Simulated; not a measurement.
# ZrO2 (Cubic zirconia, Fm-3m): the dielectric response against the k mesh

Aim: how dense a k mesh do ε∞ and the zone-centre modes of ZrO2 (Cubic zirconia, Fm-3m) need?

Main program and level: unnamed code; DFT LDA, scalar-relativistic, plane waves, PAW; PAW set soft_1.

Report form: the programs' logs are mostly left out.

The database entry behind the starting cell differs from later determinations by our own check (about 0.5 % short), so it need not match the best structure at ambient conditions.

### 1. The structure

The structure is cubic, space group Fm-3m (No. 225). Conventional cell: a = 5.070 Å, b = 5.070 Å, c = 5.070 Å, α = 90.00°, β = 90.00°, γ = 90.00°. O has 4 Zr at 2.20 Å nearest. Nearest to Zr lie 8 O at 2.20 Å. Farther neighbours and most contacts between anions are not listed.

### 2. Bringing the structure to rest

The cell and atoms are relaxed, since residual forces and stress would shift the frequencies.

input.yaml

```yaml
crystal:
  lattice:
    - [0.0, 2.535, 2.535]
    - [2.535, 0.0, 2.535]
    - [2.535, 2.535, 0.0]
  atoms:
    - { symbol: O, position: [0.25, 0.25, 0.25] }
    - { symbol: O, position: [0.75, 0.75, 0.75] }
    - { symbol: Zr, position: [0.0, 0.0, 0.0] }
kpoints:
  mp_grid: { grid: [8, 8, 8] }
hamiltonian:
  xc: lda
  pseudopotentials: { kind: paw, paw: { folder: soft_1 }, xc_functional: pbe }
scf:
  occupations: { method: gaussian, width: 0.02 }
output:
  forces: true
  stress: true
  eigenvalues: true
  write_density: true
  write_potential: true
  elf: true
  volumetric_format: npy
relax:
  adjacent_minimum: "off"
  f_tol: 0.005
  max_steps: 80
  cell: { stress_tol: 0.05 }
```

On the command line:

```
> dft run input.yaml --threads 4 --pin off --max-ram 10240MiB --backend cpu --events-out ev --progress --plain --runs-dir out
```

Run time: 2.1 s. Hardware: 4 threads of AMD EPYC 7B13 (Zen 3), shared host; peak memory 0.38 GiB.

Step by step:

```
step  energy less that of the first step (eV)  largest force component (eV/Å)  pressure (GPa)  volume (Å³)
   1                                   0.0000                          0.0000           -6.63        32.58
   2                                  -0.0205                          0.0000            1.36        31.61
   3                                  -0.0205                          0.0000           -0.05        31.77
   4                                  -0.0205                          0.0000            0.00        31.77
  5*                                  -0.0178                          0.0000           -0.16        31.77
   6                                  -0.0179                          0.0000            0.00        31.75
  7*                                  -0.0178                          0.0000            0.00        31.75
```

Relaxation steps marked * repeat the geometry before them on a plane-wave basis chosen anew for their cell, so energy and pressure can jump there.

Forces are held to the 48 operations that the run works with; a distortion that breaks them can't arise in this run.

```
conventional cell, symmetrised  before  after  change
                         a (Å)   5.070  5.026  -0.9 %
                         b (Å)   5.070  5.026  -0.9 %
                         c (Å)   5.070  5.026  -0.9 %
              volume (Å³/atom)   10.86  10.58  -2.6 %
```

The relaxed structure:

```
O Zr
1.0
     0.00000    2.51324    2.51324
     2.51324    0.00000    2.51324
     2.51324    2.51324    0.00000
O Zr
2 1
Direct
  0.25000 0.25000 0.25000
  0.75000 0.75000 0.75000
  0.00000 0.00000 0.00000
```

Numbers from this step:

- pressure: -0.003864 GPa
- gap on the k-mesh: 3.351 eV
- volume per atom: 10.58 Å³

Electrostatic potential energy in the ac plane of a cell with a along [110], b along [-110] and c along [001] of the cube at fractional y = 0.000, with atoms of O and Zr within 0.2 Å of it. With pseudopotentials it is smooth inside the atoms' cores, unlike the true potential.

Values in eV, 8 rows by 16 columns, each cell a mean:
```
-43 -27   3  10   9   8 -15 -39 -43 -27   3  10   9   8 -15 -39
 -3   5   5 -22 -27  -5   9  -1  -3   5   5 -22 -27  -5   9  -1
 15  16  11 -13 -19   3  16  15  15  16  11 -13 -19   3  16  15
 17  17  16  15  15  16  17  17  17  17  16  15  15  16  17  17
 17  17  16  12   9  15  17  17  17  17  16  12   9  15  17  17
 13  14   8 -21 -27  -3  15  13  13  14   8 -21 -27  -3  15  13
-15  -2   6 -14 -19   0   4 -11 -15  -2   6 -14 -19   0   4 -11
-46 -33   0  13  14   8 -20 -44 -46 -33   0  13  14   8 -20 -44
```
Columns run along a (7.1 Å; values clipped at the 3rd and 97th percentile), rows up along c (5.0 Å), edges of the conventional cell, whose origin can differ from the input's. Atoms in or near the plane, at fractional coordinates: O at (0.25, 0.25), O at (0.75, 0.25), O at (0.25, 0.75), O at (0.75, 0.75), Zr at (0.00, 0.00), Zr at (0.50, 0.00).

ELF in the ac plane of a cell with a along [110], b along [-110] and c along [001] of the cube at fractional y = 0.000, with atoms of O and Zr within 0.2 Å of it. It is the smooth field of the valence electrons, not physical close to the nuclei.

Values, 8 rows by 16 columns, each cell a mean:
```
0.64 0.64 0.30 0.48 0.53 0.35 0.51 0.67 0.64 0.64 0.30 0.48 0.53 0.35 0.51 0.67
0.29 0.23 0.63 0.70 0.61 0.73 0.35 0.26 0.29 0.23 0.63 0.70 0.61 0.73 0.35 0.26
0.04 0.22 0.65 0.72 0.70 0.74 0.38 0.06 0.04 0.22 0.65 0.72 0.70 0.74 0.38 0.06
0.02 0.08 0.22 0.34 0.36 0.27 0.11 0.03 0.02 0.08 0.22 0.34 0.36 0.27 0.11 0.03
0.02 0.10 0.34 0.52 0.54 0.43 0.20 0.04 0.02 0.10 0.34 0.52 0.54 0.43 0.20 0.04
0.04 0.23 0.69 0.70 0.61 0.76 0.41 0.07 0.04 0.23 0.69 0.70 0.61 0.76 0.41 0.07
0.48 0.33 0.54 0.72 0.70 0.68 0.32 0.42 0.48 0.33 0.54 0.72 0.70 0.68 0.32 0.42
0.49 0.68 0.30 0.31 0.35 0.22 0.57 0.63 0.49 0.68 0.30 0.31 0.35 0.22 0.57 0.63
```
Columns run along a (7.1 Å), rows up along c (5.0 Å), edges of the conventional cell, whose origin can differ from the input's. Atoms in or near the plane, at fractional coordinates: O at (0.25, 0.25), O at (0.75, 0.25), O at (0.25, 0.75), O at (0.75, 0.75), Zr at (0.00, 0.00), Zr at (0.50, 0.00).

Valence density in the ac plane of a cell with a along [110], b along [-110] and c along [001] of the cube at fractional y = 0.000, with atoms of O and Zr within 0.2 Å of it. It is the smooth field of the valence electrons, not physical close to the nuclei.

Ten even steps from '0' (0.0 e/Å³) to '9' (7.3 e/Å³), each cell a mean:
```
54100000355410000035
32001210133200121013
00026731000002673100
00027941000002794100
00013420000001342000
00000100000000010000
00000000000000000000
00000000000000000000
00001210000000121000
00016730000001673000
00027941000002794100
11013420011101342001
43101100244310110024
55100000355510000035
```
Columns run along a (7.1 Å), rows up along c (5.0 Å), edges of the conventional cell, whose origin can differ from the input's. Atoms in or near the plane, at fractional coordinates: O at (0.25, 0.25), O at (0.75, 0.25), O at (0.25, 0.75), O at (0.75, 0.75), Zr at (0.00, 0.00), Zr at (0.50, 0.00).

In this step the volume went from 10.86 to 10.58 Å³/atom.

### 3. Tight relaxation

Phonons need small forces and stress, so the relaxation is finished with tight tolerances on 8×8×8 k points.

input.yaml, the sections that differ from step 2:

```yaml
crystal:
  lattice:
    - [0.0, 2.5132368827, 2.5132368827]
    - [2.5132368827, 0.0, 2.5132368827]
    - [2.5132368827, 2.5132368827, 0.0]
  atoms:
    - { symbol: O, position: [0.25, 0.25, 0.25] }
    - { symbol: O, position: [0.75, 0.75, 0.75] }
    - { symbol: Zr, position: [0.0, 0.0, 0.0] }
scf:
  occupations: { method: fixed }
output:
  forces: true
  stress: true
  eigenvalues: true
relax:
  adjacent_minimum: "off"
  f_tol: 0.001
  max_steps: 60
  cell: { stress_tol: 0.01 }
# kpoints, hamiltonian: as in step 2
```

It took 0.74 s on 4 threads; peak memory 0.36 GiB.

Little changed from the start: no atom moved by 0.005 Å and no cell edge by 0.1 %.

This step gave:

| Item | Value |
| --- | --- |
| pressure | -0.003868 GPa |

The forces vanish by symmetry and the pressure is -0.004 GPa, within the tolerances set. The cell now holds 10.58 Å³/atom.

### 4. Response on one mesh, 4×4×4

Phonons follow from the second derivative of the energy, found here by linear response.

The response is solved on 4×4×4 k points.

input.yaml, the sections that differ from step 3:

```yaml
kpoints:
  mp_grid: { grid: [4, 4, 4] }
output:
  eigenvalues: true
phonons:
  method: dfpt
  dielectric: true
  rigid_motions: translations
  field_mesh: kpoints
# crystal, hamiltonian, scf: as in step 3
# relax: removed
```

Wall time 1.6 s (4 threads); peak memory 0.42 GiB; 5 s of CPU time.

This step gave:

```yaml
sum_rule_residual_before_enforcement: 2.95e-5 eV/Å²
miss_of_the_charge_sum_rule: 9.19e-8 e
point_group: m-3m
highest_optical_mode_at_the_zone_centre_no_lo_to_term: 580.2 cm⁻¹
lowest_optical_zone_centre_mode: 261.6 cm⁻¹
mean_high_frequency_dielectric_constant: 5.568
largest_born_charge_third_of_the_trace: 5.743 e
mean_static_dielectric_constant: 37.09
top_of_the_zone_centre_spectrum_with_the_field: 675.3 cm⁻¹
```

Without the LO-TO term the lowest optical mode is real, 262 cm⁻¹, and the highest lies at 580.2 cm⁻¹.

### 5. Response on one mesh, 16×16×16

The response is solved on 16×16×16 k points.

input.yaml: that of step 4 with these lines changed.

```diff
@@ -10,3 +10,3 @@
 kpoints:
-  mp_grid: { grid: [4, 4, 4] }
+  mp_grid: { grid: [16, 16, 16] }
 hamiltonian:
```

Elapsed: 31 s, on 4 threads; peak memory 1.4 GiB; 1.9 min of CPU time.

Numbers from this step:

```
sum-rule residual before enforcement                    : 1.12e-4 eV/Å²
miss of the charge sum rule                             : 3.06e-6 e
highest optical mode at the zone centre (no LO-TO term) : 580.3 cm⁻¹
lowest optical zone-centre mode                         : 262.4 cm⁻¹
mean high-frequency dielectric constant                 : 5.803
mean static dielectric constant                         : 37.14
top of the zone-centre spectrum with the field          : 663.9 cm⁻¹
```

Without the LO-TO term the lowest optical mode is real, 262 cm⁻¹, and the highest lies at 580.3 cm⁻¹.

For the mean high-frequency dielectric constant, step 4 gave 5.57; this run, with k-mesh 16×16×16 and k divisions 16, gives 5.80 (+4 %).

### 6. The series together

The members are set side by side, also those not shown above.

One cell throughout; the field response is solved on the k mesh of the run itself. The response against the k mesh:

```
k divisions along a1     ε∞     ε0  largest Born charge in size, a third of the trace (e)  top mode with the field, highest of q along x, y and z (cm⁻¹)  mode 7 T2g (cm⁻¹)
                   4  5.568  37.09                                                  5.743                                                          675.3              580.2
                   6  5.783  37.14                                                  5.744                                                          664.9              580.3
                   8  5.801  37.14                                                  5.743                                                            664              580.3
                  10  5.803  37.14                                                  5.743                                                          663.9              580.3
                  12  5.803  37.14                                                  5.743                                                          663.9              580.3
                  14  5.803  37.14                                                  5.743                                                          663.9              580.3
                  16  5.803  37.14                                                  5.743                                                          663.9              580.3
```

### 7. Outcome

| Property | Result |
| --- | --- |
| members | 7 |
| last mode of the table (no LO-TO term), 4 k divisions | 580.2 cm⁻¹ |
| last mode of the table (no LO-TO term), 16 k divisions | 580.3 cm⁻¹ |

What this shows: ε∞ goes from 5.57 at 4 divisions to 5.80 at 16; from 6 divisions on it stays within 1 % of the last value. The highest mode without the field stays within 1 cm⁻¹ of its last value from 4 divisions on. The top mode with the field moves by -11.4 cm⁻¹ over the series. With bars of 1 % on ε∞ and 1 cm⁻¹ on this mode, ε∞ needs the denser mesh. These are harmonic frequencies at zero temperature: anharmonic shifts, linewidths and thermal expansion are left out. The PAW files were made for PBE; the program adapts parts of them to the functional of the run, but their partial waves stay those of PBE, an approximation that was not tested in this session. Only the zone centre was solved, so an instability at another wavevector cannot show here. The cubic phase of this oxide is a high-temperature one, known to be unstable at zero temperature to an oxygen mode at X.

[Logs are printed without paths, hosts, clocks, repeated set-up lines and the standing remarks that a program may print on its own settings, such as how far it seeks lower states.]

[Hosts, paths, dates, database ids (printed as entryN), source tags and the programs' standing remarks are cut or masked in the printed files.]
